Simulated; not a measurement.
## H_i (antibonding, by Se) (+1) in a 72-atom cell of CdSe (P6_3mc)

Wanted: the geometry of H_i (antibonding, by Se) at charge +1 in CdSe (P6_3mc), and the states that it brings. We take a cell of 72 host atoms with 1 H put in.

Main program and level: unnamed code; plane-wave PAW DFT, r2SCAN; relaxation and single points of a defect supercell at fixed charge in a uniform background.

### Step 1. Starting point

The cell holds 73 atoms: 36 Cd, 36 Se and 1 H. Its edges and angles: a = 13.023 Å, b = 13.023 Å, c = 14.159 Å, α = 90.0°, β = 90.0°, γ = 120.0°. It derives from CdSe (space group P6_3mc). Nearest the centre at fractional (0.618, 0.569, 0.403): H73 at 0.00 Å, Se36 at 1.49 Å, Cd37 at 2.57 Å, Cd61 at 2.57 Å, Cd34 at 2.58 Å, Se44 at 3.24 Å, Se68 at 3.24 Å, Se35 at 3.74 Å. The cell carries charge +1.

Screening for the image-charge correction: ε∞ = (8.02, 8.02, 8.09), ε0 = (11.43, 11.43, 12.09), computed on the host (DFPT, PBEsol, on the r2SCAN cell), and a cell off the functional's own equilibrium shifts the ionic part.

The cell's shortest repeat is 13.0 Å.

### Step 2. Relaxing the atoms, r2SCAN

Random displacements of about 0.05 Å break the site symmetry at the start, so that the relaxation can reach a distorted minimum if there is one. Forces are taken at one point at (¼, ¼, ¼). The cell holds 1 electron fewer than the neutral one, with a uniform background that keeps it neutral on the whole.

The input, qp1.relax/input.yaml:

```yaml
crystal:
  lattice:
    - [13.02269577, 0.0, 0.0]
    - [-6.51134789, 11.27798537, 0.0]
    - [0.0, 0.0, 14.15932736]
  atoms:
    - { symbol: Cd, position: [0.11111111, 0.22222222, 2.861e-05] }
    - { symbol: Cd, position: [0.22222222, 0.11111111, 0.25002861] }
    - { symbol: Se, position: [0.11111111, 0.22222222, 0.18797139] }
    - { symbol: Se, position: [0.22222222, 0.11111111, 0.43797139] }
    - { symbol: Cd, position: [0.11111111, 0.22222222, 0.50002861] }
    - { symbol: Cd, position: [0.22222222, 0.11111111, 0.75002861] }
    - { symbol: Se, position: [0.11111111, 0.22222222, 0.68797139] }
    - { symbol: Se, position: [0.22222222, 0.11111111, 0.93797139] }
    - { symbol: Cd, position: [0.11111111, 0.55555556, 2.861e-05] }
    - { symbol: Cd, position: [0.22222222, 0.44444444, 0.25002861] }
    - { symbol: Se, position: [0.11111111, 0.55555556, 0.18797139] }
    - { symbol: Se, position: [0.22222222, 0.44444444, 0.43797139] }
    - { symbol: Cd, position: [0.11111111, 0.55555556, 0.50002861] }
    - { symbol: Cd, position: [0.22222222, 0.44444444, 0.75002861] }
    - { symbol: Se, position: [0.11111111, 0.55555556, 0.68797139] }
    - { symbol: Se, position: [0.22222222, 0.44444444, 0.93797139] }
    - { symbol: Cd, position: [0.11111111, 0.88888889, 2.861e-05] }
    - { symbol: Cd, position: [0.22222222, 0.77777778, 0.25002861] }
    - { symbol: Se, position: [0.11111111, 0.88888889, 0.18797139] }
    - { symbol: Se, position: [0.22222222, 0.77777778, 0.43797139] }
    - { symbol: Cd, position: [0.11111111, 0.88888889, 0.50002861] }
    - { symbol: Cd, position: [0.22222222, 0.77777778, 0.75002861] }
    - { symbol: Se, position: [0.11111111, 0.88888889, 0.68797139] }
    - { symbol: Se, position: [0.22222222, 0.77777778, 0.93797139] }
    - { symbol: Cd, position: [0.44444444, 0.22222222, 2.861e-05] }
    - { symbol: Cd, position: [0.55555556, 0.11111111, 0.25002861] }
    - { symbol: Se, position: [0.44444444, 0.22222222, 0.18797139] }
    - { symbol: Se, position: [0.55555556, 0.11111111, 0.43797139] }
    - { symbol: Cd, position: [0.44444444, 0.22222222, 0.50002861] }
    - { symbol: Cd, position: [0.55555556, 0.11111111, 0.75002861] }
    - { symbol: Se, position: [0.44444444, 0.22222222, 0.68797139] }
    - { symbol: Se, position: [0.55555556, 0.11111111, 0.93797139] }
    - { symbol: Cd, position: [0.44444444, 0.55555556, 2.861e-05] }
    - { symbol: Cd, position: [0.55555556, 0.44444444, 0.25002861] }
    - { symbol: Se, position: [0.44444444, 0.55555556, 0.18797139] }
    - { symbol: Se, position: [0.55555556, 0.44444444, 0.43797139] }
    - { symbol: Cd, position: [0.44444444, 0.55555556, 0.50002861] }
    - { symbol: Cd, position: [0.55555556, 0.44444444, 0.75002861] }
    - { symbol: Se, position: [0.44444444, 0.55555556, 0.68797139] }
    - { symbol: Se, position: [0.55555556, 0.44444444, 0.93797139] }
    - { symbol: Cd, position: [0.44444444, 0.88888889, 2.861e-05] }
    - { symbol: Cd, position: [0.55555556, 0.77777778, 0.25002861] }
    - { symbol: Se, position: [0.44444444, 0.88888889, 0.18797139] }
    - { symbol: Se, position: [0.55555556, 0.77777778, 0.43797139] }
    - { symbol: Cd, position: [0.44444444, 0.88888889, 0.50002861] }
    - { symbol: Cd, position: [0.55555556, 0.77777778, 0.75002861] }
    - { symbol: Se, position: [0.44444444, 0.88888889, 0.68797139] }
    - { symbol: Se, position: [0.55555556, 0.77777778, 0.93797139] }
    - { symbol: Cd, position: [0.77777778, 0.22222222, 2.861e-05] }
    - { symbol: Cd, position: [0.88888889, 0.11111111, 0.25002861] }
    - { symbol: Se, position: [0.77777778, 0.22222222, 0.18797139] }
    - { symbol: Se, position: [0.88888889, 0.11111111, 0.43797139] }
    - { symbol: Cd, position: [0.77777778, 0.22222222, 0.50002861] }
    - { symbol: Cd, position: [0.88888889, 0.11111111, 0.75002861] }
    - { symbol: Se, position: [0.77777778, 0.22222222, 0.68797139] }
    - { symbol: Se, position: [0.88888889, 0.11111111, 0.93797139] }
    - { symbol: Cd, position: [0.77777778, 0.55555556, 2.861e-05] }
    - { symbol: Cd, position: [0.88888889, 0.44444444, 0.25002861] }
    - { symbol: Se, position: [0.77777778, 0.55555556, 0.18797139] }
    - { symbol: Se, position: [0.88888889, 0.44444444, 0.43797139] }
    - { symbol: Cd, position: [0.77777778, 0.55555556, 0.50002861] }
    - { symbol: Cd, position: [0.88888889, 0.44444444, 0.75002861] }
    - { symbol: Se, position: [0.77777778, 0.55555556, 0.68797139] }
    - { symbol: Se, position: [0.88888889, 0.44444444, 0.93797139] }
    - { symbol: Cd, position: [0.77777778, 0.88888889, 2.861e-05] }
    - { symbol: Cd, position: [0.88888889, 0.77777778, 0.25002861] }
    - { symbol: Se, position: [0.77777778, 0.88888889, 0.18797139] }
    - { symbol: Se, position: [0.88888889, 0.77777778, 0.43797139] }
    - { symbol: Cd, position: [0.77777778, 0.88888889, 0.50002861] }
    - { symbol: Cd, position: [0.88888889, 0.77777778, 0.75002861] }
    - { symbol: Se, position: [0.77777778, 0.88888889, 0.68797139] }
    - { symbol: Se, position: [0.88888889, 0.77777778, 0.93797139] }
    - { symbol: H, position: [0.618019, 0.569372, 0.403009] }
  host:
    repeats: [3, 3, 2]
    atoms:
      - { symbol: Cd, position: [0.33333333, 0.66666667, 5.722e-05] }
      - { symbol: Cd, position: [0.66666667, 0.33333333, 0.50005722] }
      - { symbol: Se, position: [0.33333333, 0.66666667, 0.37594278] }
      - { symbol: Se, position: [0.66666667, 0.33333333, 0.87594278] }
total_charge: 1
basis:
  ecutwfc: 500
  xc_grid: 2
hamiltonian:
  xc: r2scan
  pseudopotentials: { kind: paw, paw: { folder: soft_1 } }
kpoints:
  mp_grid: { grid: [1, 1, 1], shift: [0.25, 0.25, 0.25] }
scf:
  occupations: { method: fixed }
  max_iter: 60
output:
  forces: true
  charged_corrections:
    epsilon: [8.02, 8.02, 8.09]
    static_epsilon: [11.43, 11.43, 12.09]
    defect_position: [0.618019, 0.569372, 0.403009]
relax:
  f_tol: 0.02
  max_steps: 80
  random_displacement: { amplitude: 0.05, seed: 2563 }
checkpoint:
  write: "../qp1.relax.run"
  compress: false
  write_wavefunctions: true
  write_every: 100000
```

Started as:

```sh
> dft run input.yaml --threads 6 --pin off --max-ram 37683MiB --backend cuda --events-out ev --progress --plain --runs-dir out
```

Numbers of over 12 decimals in the logs are rounded to 6 here.

The log of the run:

```text
[... repeated set-up lines and file paths are left out, and long positions are rounded to six places ...]
Engine: dft, x86_64-unknown-linux-gnu
Pseudopotentials: kind: paw
Pseudopotential: Cd, paw, valence charge 20, recommended cutoff 500 eV (meta_gga), soft_1/Cd.paw
Pseudopotential: Se, paw, valence charge 16, recommended cutoff 500 eV (meta_gga), soft_1/Se.paw
Pseudopotential: H, paw, valence charge 1, recommended cutoff 500 eV (meta_gga), soft_1/H.paw
Functional definition: r2SCAN
  parameter k0 = 0.174
  parameter k1 = 0.065
  parameter a1 = 4.9479
  exchange = r2scan_x(k0 = k0, k1 = k1, a1 = a1)
  correlation = r2scan_c
device memory: the entry about to start is reckoned to put 11.1 GiB on a device that reports 57.9 GiB free
GPU FFT provider: cuFFT
GPU libraries: cuBLAS 13.8.2, cuFFT 12.4.0, cuSOLVER 12.3.4
Crystal: 73 atoms, lattice volume = 2079.577 Å³
Basis set: ecut = 500 eV, 52785 PW (Γ), exchange–correlation on 192×192×216 points (8 copies of the dense FFT grid, shifted against one another)
Bands: 778, of which v1, the nominal top of the filled ones, is band 648 counted from 1 (647 counted from 0)
Symmetry: 1 space group operations
k-points: 1
Non-local potential: Cd, projectors of the file, l = 0: 3, l = 1: 2, l = 2: 2, l = 3: 1
Non-local potential: Se, projectors of the file, l = 0: 2, l = 1: 2, l = 2: 3, l = 3: 1
Non-local potential: H, projectors of the file, l = 0: 2, l = 1: 1
PAW form: soft (Blöchl's): semilocal exchange-correlation on the pseudo side does not see the compensation charge
PAW frozen core: Cd, regenerated for the run's functional (the file was generated under x = pbe(κ = 0.804, μ = 0.219515), c = pbe(β = 0.066725))
PAW frozen core: Se, regenerated for the run's functional (the file was generated under x = pbe(κ = 0.804, μ = 0.219515), c = pbe(β = 0.066725))
PAW one-centre angular grid: Cd, 590 points (default); XC on 160 Gauss nodes
PAW one-centre angular grid: Se, 590 points (default); XC on 160 Gauss nodes
PAW one-centre angular grid: H, 302 points (default); XC on 160 Gauss nodes
Initial density: superposition of atomic densities (chi_scale 0.1, normalization cell, long waves kept (reshape's long-wave potential 0.04 eV rms))
Initial wavefunctions: pseudopotential atomic-orbital guess
GPU buffer pool allocated for 995328 grid points (all kernels)
GPU transforms: local potential and band sums: pruned to the plane-wave sphere, on 96×96×108
Functional: x = r2scan, c = r2scan; τ floored in thin density (d = 2e-4 eV/Å³)
SCF iter   1: F=—  HF=-494962.585047 eV  |F-HF|=—  |Δ(HF+E_count)|=         —  Δρ=5.26e-2  dr2=5.37e1  dr2_τ=1.01e-1  ethr=3.10e-3  ⟨swp⟩=5.0  Hψ=2123  notcnv=0  defer=128
preconditioner: auto → Resta (q_TF=auto, 2.522 Å⁻¹)  ε∞=3.5  [insulator: Δε(μ)=2.181 eV  Ē_g=13.223 eV  n_scr=562 (ndim 8)  ℏωp=20.7 eV  f_vac=0.170  ε∞_Penn≈3.5]
SCF iter   2: F=—  HF=-494947.435109 eV  |F-HF|=—  |Δ(HF+E_count)|=    1.51e1  Δρ=1.98e-2  dr2=6.00e0  dr2_τ=5.60e-1  ethr=3.10e-3  ⟨swp⟩=3.0  Hψ=1158  notcnv=0  defer=126
SCF iter   3: F=—  HF=-494946.798435 eV  |F-HF|=—  |Δ(HF+E_count)|=   6.37e-1  Δρ=8.26e-3  dr2=9.77e-1  dr2_τ=1.17e-2  ethr=4.63e-4  ⟨swp⟩=3.0  Hψ=1160  notcnv=0  defer=128
SCF iter   4: F=—  HF=-494946.832245 eV  |F-HF|=—  |Δ(HF+E_count)|=   3.38e-2  Δρ=1.19e-3  dr2=5.52e-2  dr2_τ=8.53e-4  ethr=7.54e-5  ⟨swp⟩=3.0  Hψ=1349  notcnv=0  defer=128
SCF iter   5: F=—  HF=-494946.842377 eV  |F-HF|=—  |Δ(HF+E_count)|=   1.01e-2  Δρ=5.98e-4  dr2=7.71e-3  dr2_τ=3.58e-4  ethr=4.26e-6  ⟨swp⟩=2.0  Hψ=1159  notcnv=0  defer=128
SCF iter   6: F=—  HF=-494946.860867 eV  |F-HF|=—  |Δ(HF+E_count)|=   1.85e-2  Δρ=2.03e-4  dr2=1.15e-3  dr2_τ=3.16e-5  ethr=5.95e-7  ⟨swp⟩=2.0  Hψ=1284  notcnv=0  defer=128
SCF iter   7: F=—  HF=-494946.861622 eV  |F-HF|=—  |Δ(HF+E_count)|=   7.55e-4  Δρ=4.36e-5  dr2=4.62e-5  dr2_τ=9.52e-7  ethr=8.88e-8  ⟨swp⟩=2.0  Hψ=1158  notcnv=0  defer=128
SCF iter   8: F=-494946.861649 eV  HF=-494946.861658 eV  |F-HF|=8.39e-6  |Δ(HF+E_count)|=   3.53e-5  Δρ=1.63e-5  dr2=8.31e-6  dr2_τ=2.46e-7  ethr=7.72e-10  ⟨swp⟩=4.0  Hψ=2556  notcnv=0
SCF 1 converged in 8 iterations: F = -494946.861649 eV  dr2 = 8.31e-6
  greatest PAW one-centre occupation: 1.002 electrons in one spin orbital (limit 2), on the Cd atom at site 25 (counted from 0), in its partial waves of l = 0
relax step   1: F+E_penalty+E_count = -494946.86164915 eV  Δ(F+E_penalty+E_count) = +0.000e0 eV  max|allowed force component| = 1.742e0 eV/Å  Δτ_max = 0.0000 Å  (8 SCF iters, dr2 threshold 1.00e-5 eV, accepted)
[... the SCF cycles and remarks between the steps are left out from here to the last step ...]
relax step   2: F+E_penalty+E_count = -494948.02061576 eV  Δ(F+E_penalty+E_count) = -1.159e0 eV  max|allowed force component| = 8.866e-1 eV/Å  Δτ_max = 0.1949 Å  (6 SCF iters, dr2 threshold 1.00e-4 eV, accepted)
relax step   3: F+E_penalty+E_count = -494948.23395944 eV  Δ(F+E_penalty+E_count) = -2.133e-1 eV  max|allowed force component| = 2.904e-1 eV/Å  Δτ_max = 0.1953 Å  (6 SCF iters, dr2 threshold 4.91e-5 eV, accepted)
relax step   4: F+E_penalty+E_count = -494948.28012108 eV  Δ(F+E_penalty+E_count) = -4.616e-2 eV  max|allowed force component| = 1.578e-1 eV/Å  Δτ_max = 0.1202 Å  (6 SCF iters, dr2 threshold 9.05e-6 eV, accepted)
relax step   5: F+E_penalty+E_count = -494948.29895684 eV  Δ(F+E_penalty+E_count) = -1.884e-2 eV  max|allowed force component| = 8.558e-2 eV/Å  Δτ_max = 0.1637 Å  (7 SCF iters, dr2 threshold 2.67e-6 eV, accepted)
relax step   6: F+E_penalty+E_count = -494948.30442339 eV  Δ(F+E_penalty+E_count) = -5.467e-3 eV  max|allowed force component| = 3.264e-2 eV/Å  Δτ_max = 0.0753 Å  (7 SCF iters, dr2 threshold 2.16e-6 eV, accepted)
relax step   7: F+E_penalty+E_count = -494948.30517022 eV  Δ(F+E_penalty+E_count) = -7.468e-4 eV  max|allowed force component| = 1.491e-2 eV/Å  Δτ_max = 0.0115 Å  (7 SCF iters, accepted)
SCF iter   1: F=—  HF=-494948.266993 eV  |F-HF|=—  |Δ(HF+E_count)|=         —  Δρ=2.89e-4  dr2=1.38e-3  dr2_τ=1.74e-2  ethr=1.73e-6  ⟨swp⟩=5.0  Hψ=1926  notcnv=0  defer=128
SCF iter   2: F=—  HF=-494948.276372 eV  |F-HF|=—  |Δ(HF+E_count)|=   9.38e-3  Δρ=1.30e-4  dr2=1.54e-4  dr2_τ=1.86e-5  ethr=1.06e-7  ⟨swp⟩=2.0  Hψ=1514  notcnv=0  defer=128
SCF iter   3: F=—  HF=-494948.305424 eV  |F-HF|=—  |Δ(HF+E_count)|=   2.91e-2  Δρ=5.44e-5  dr2=3.02e-5  dr2_τ=3.03e-6  ethr=1.19e-8  ⟨swp⟩=2.0  Hψ=1300  notcnv=0  defer=126
SCF iter   4: F=—  HF=-494948.305446 eV  |F-HF|=—  |Δ(HF+E_count)|=   2.24e-5  Δρ=1.38e-5  dr2=3.57e-6  dr2_τ=6.11e-8  ethr=2.33e-9  ⟨swp⟩=2.0  Hψ=1300  notcnv=0  defer=126
SCF iter   5: F=—  HF=-494948.305448 eV  |F-HF|=—  |Δ(HF+E_count)|=   1.41e-6  Δρ=3.74e-6  dr2=4.17e-7  dr2_τ=4.38e-9  ethr=2.76e-10  ⟨swp⟩=3.0  Hψ=1300  notcnv=0  defer=126
SCF iter   6: F=—  HF=-494948.305448 eV  |F-HF|=—  |Δ(HF+E_count)|=   5.18e-9  Δρ=2.05e-6  dr2=1.16e-7  dr2_τ=1.03e-9  ethr=7.72e-12  ⟨swp⟩=4.0  Hψ=2576  notcnv=0
SCF iter   7: F=-494948.305448 eV  HF=-494948.305448 eV  |F-HF|=2.74e-9  |Δ(HF+E_count)|=   4.19e-9  Δρ=8.54e-7  dr2=1.78e-8  dr2_τ=1.96e-10  ethr=7.72e-12  ⟨swp⟩=4.0  Hψ=2043  notcnv=0
SCF 8 converged in 7 iterations: F = -494948.305448 eV  dr2 = 1.78e-8
relax step   8: F+E_penalty+E_count = -494948.30544754 eV  Δ(F+E_penalty+E_count) = -2.773e-4 eV  max|allowed force component| = 8.360e-3 eV/Å  Δτ_max = 0.0168 Å  (7 SCF iters, accepted)
NSCF: frozen V_eff on 1 k-points
the band table was solved once a step of the walk had ended and its energy, with any forces and stress, was formed, with the checks that follow a solve (3114 applications of the Hamiltonian). They found nothing against the state; [...]
iter 1 solved again at ethr=1.38e-12 eV; its pass at ethr=3.10e-3 eV (dr2=1.79e-8 eV) is discarded
SCF iter   1: F=—  HF=-494948.305447 eV  |F-HF|=—  |Δ(HF+E_count)|=         —  Δρ=8.53e-7  dr2=1.78e-8  dr2_τ=1.96e-10  ethr=1.38e-12  ⟨swp⟩=2.0  Hψ=2807  notcnv=0
SCF iter   2: F=-494948.305447 eV  HF=-494948.305447 eV  |F-HF|=7.57e-10  |Δ(HF+E_count)|=  7.57e-10  Δρ=4.98e-7  dr2=7.17e-9  dr2_τ=2.12e-10  ethr=1.37e-12  ⟨swp⟩=3.0  Hψ=1929  notcnv=0
SCF 9 converged in 2 iterations: F = -494948.305447 eV  dr2 = 7.17e-9
NSCF: frozen V_eff on 1 k-points
the band table was solved once a step of the walk had ended and its energy, with any forces and stress, was formed, with the checks that follow a solve (2370 applications of the Hamiltonian). They found nothing against the state; [...]
SCF converged after 2 iterations
Free energy (F): -494948.305447 eV
Harris-Foulkes:  -494948.305447 eV  (|F-HF|=7.57e-10)
Internal energy: -494948.305447 eV  (E = F + TS)
E sigma→0 (E₀):  -494948.305447 eV
Fermi energy:    6.433203 eV
--- Per-component energies (eV) ---
  E_band       = -34050.589585
  E_kinetic    = 19858.129680
  E_local      = -241697.691789  (includes V_loc(G=0)·N_el)
  E_nonlocal   = -8371.184474
  E_hartree    = 117411.894265
  E_xc         = -8255.874877
  E_vxc        = -11292.909237  (∫ρ·V_xc dr)
  E_paw        = -225497.915796  (= ΣΔE_a)
  E_vpaw       = -28080.124735  (= ΣTr[D̂ρ^β])
  E_aug_tail   = 0.000121  (compensation charges beyond the density's cutoff)
  E_vtau       = 709.402159  (kinetic-family band-sum trace: ∫τ·v_τ [+ j·A + Jᵃ·Aᵃ] dr)
  E_ewald      = -148311.799687
  E_core_change = -83.862891  (= ΣΔE_core)
  E_smearing   = -0.000000  (= −TS)
  E_closure    = -0.000000  (closes the sum)
  E_deformation_potential = 12.555533  (in the stress; not in F)
  Σ components = -494948.305447   (vs F -494948.305447, Δ=0.00e0)
--- Forces (eV/Å), atoms counted from 1 ---
  atom   1  Cd    -0.00143473    -0.00000345    -0.00013289
  atom   2  Cd     0.00077686    -0.00045413    -0.00201570
  [... 31 atoms left out ...]
  atom  34  Cd     0.00358748     0.00091233    -0.00231418
  atom  35  Se    -0.00081513    -0.00011010     0.00139519
  atom  36  Se     0.00836207     0.00062441     0.00153412
  atom  37  Cd    -0.00778549     0.00047172     0.00821008
  [... 6 atoms left out ...]
  atom  44  Se     0.00539861    -0.00401199     0.00011650
  [... 14 atoms left out ...]
  atom  59  Se    -0.00263200    -0.00082199     0.00128550
  [... 1 atom left out ...]
  atom  61  Cd    -0.00756712     0.00557012    -0.00714216
  [... 6 atoms left out ...]
  atom  68  Se    -0.00207293    -0.00506409     0.00141242
  atom  69  Cd     0.00031623    -0.00243629    -0.00006416
  [... 3 atoms left out ...]
  atom  73  H     -0.00230859     0.00030616    -0.00045130
  max |Σ_I F_I| component: 2.84e-3 eV/Å
--- Charged-cell corrections in eV (Makov–Payne, q = +1.000 e, ε = [11.430, 11.430, 12.090]) ---
  F (periodic)     = -494948.305447  (uncorrected; the corrections below are reported, never added to it)
  E_corr1          = +0.137775  (monopole, q²α_M/2ε̄L, of the cell on which ε is isotropic)
  F Makov-Payne    = -494948.167672  (F + E_corr1; no measured alignment; for a localised charge, not one spread in a band: unchecked)
  no potential alignment in this run, which stands beside a crystal: run the host's input off dft write-host-input, and read the two finished runs by dft place-levels (neither reads a slab, a wire or a sheet, whose cell leaves a vacuum)
--- Band table (eV) ---
  k-point 0: bands = ["-98.1951", "-97.8552", "-97.8484", "-97.8337", [... 770 left out ...] "15.0194", "15.0511", "15.0610", "15.0749"]
--- Relaxed structure (8 steps of the walk, 8 accepted, 0 SCFs on fresh bases) ---
  F+E_penalty+E_count = -494948.30544754 eV   max|allowed force component| = 8.360e-3 eV/Å
  atoms:
    - { symbol: Cd, position: [0.109551, 0.222347, -0.000113] }
    - { symbol: Cd, position: [0.219867, 0.108152, 0.246047] }
    [... 31 atoms left out ...]
    - { symbol: Cd, position: [0.553750, 0.438339, 0.234102] }
    - { symbol: Se, position: [0.444008, 0.554572, 0.186864] }
    - { symbol: Se, position: [0.569855, 0.471481, 0.429765] }
    - { symbol: Cd, position: [0.433344, 0.560333, 0.506106] }
    [... 6 atoms left out ...]
    - { symbol: Se, position: [0.555790, 0.778219, 0.437575] }
    [... 14 atoms left out ...]
    - { symbol: Se, position: [0.779096, 0.554867, 0.186518] }
    [... 1 atom left out ...]
    - { symbol: Cd, position: [0.794617, 0.560275, 0.507282] }
    [... 6 atoms left out ...]
    - { symbol: Se, position: [0.887612, 0.777804, 0.437352] }
    - { symbol: Cd, position: [0.777335, 0.889633, 0.501892] }
    [... 3 atoms left out ...]
    - { symbol: H, position: [0.632691, 0.594693, 0.395176] }
```

The job ended after 32 s (1 × NVIDIA H100 80GB HBM3 with 6 threads of AMD EPYC 7R13 (Zen 3), shared host; peak memory 4.1 GiB; 44 s of CPU time).

Relaxation path:

```
step  energy less that of the first step (eV)  largest force component (eV/Å)
   1                                   0.0000                          1.7417
   2                                  -1.1590                          0.8866
   3                                  -1.3723                          0.2904
   4                                  -1.4185                          0.1578
   5                                  -1.4373                          0.0856
   6                                  -1.4428                          0.0326
   7                                  -1.4435                          0.0149
   8                                  -1.4438                          0.0084
```

The atoms that moved most (Å, from the sites as typed, ahead of the random displacement, the mean shift of all atoms taken out):

```
atom      dx      dy      dz  length
Cd29  -0.014  -0.556   0.195   0.590
Se36   0.007   0.305  -0.116   0.326
 H73   0.023   0.286  -0.111   0.307
Cd34   0.013  -0.069  -0.225   0.236
Cd61   0.186   0.053   0.103   0.219
Cd37  -0.179   0.054   0.086   0.205
 Cd5  -0.060   0.019   0.050   0.080
 Se4  -0.067   0.021  -0.036   0.079
```

The largest force component ends at 0.0084 eV/Å, within the tolerance of 0.02 eV/Å. The energy fell by 1.44 eV, counted from the randomly displaced start.

Neighbours of H73 at the end:

```
atom  distance (Å)
Se36         1.473
Cd61         2.848
Cd37         2.871
Cd34         2.883
Se68         3.024
Se44         3.077
Cd66         3.629
Cd42         3.642
Cd69         3.654
Se59         3.691
```

[end of part 1 of 2]

[Logs are printed without paths, hosts, clocks, repeated set-up lines and the standing remarks that a program may print on its own settings, such as how far it seeks lower states.]

[Hosts, paths, dates, database ids (printed as entryN), source tags and the programs' standing remarks are cut or masked in the printed files.]

[A defect's name tells the site on which it was built; relaxed atoms can leave that site.]

[For some hosts the program warned that the k-mesh of the response run may be too coarse for force constants and the static dielectric constant; such warnings are not shown here.]
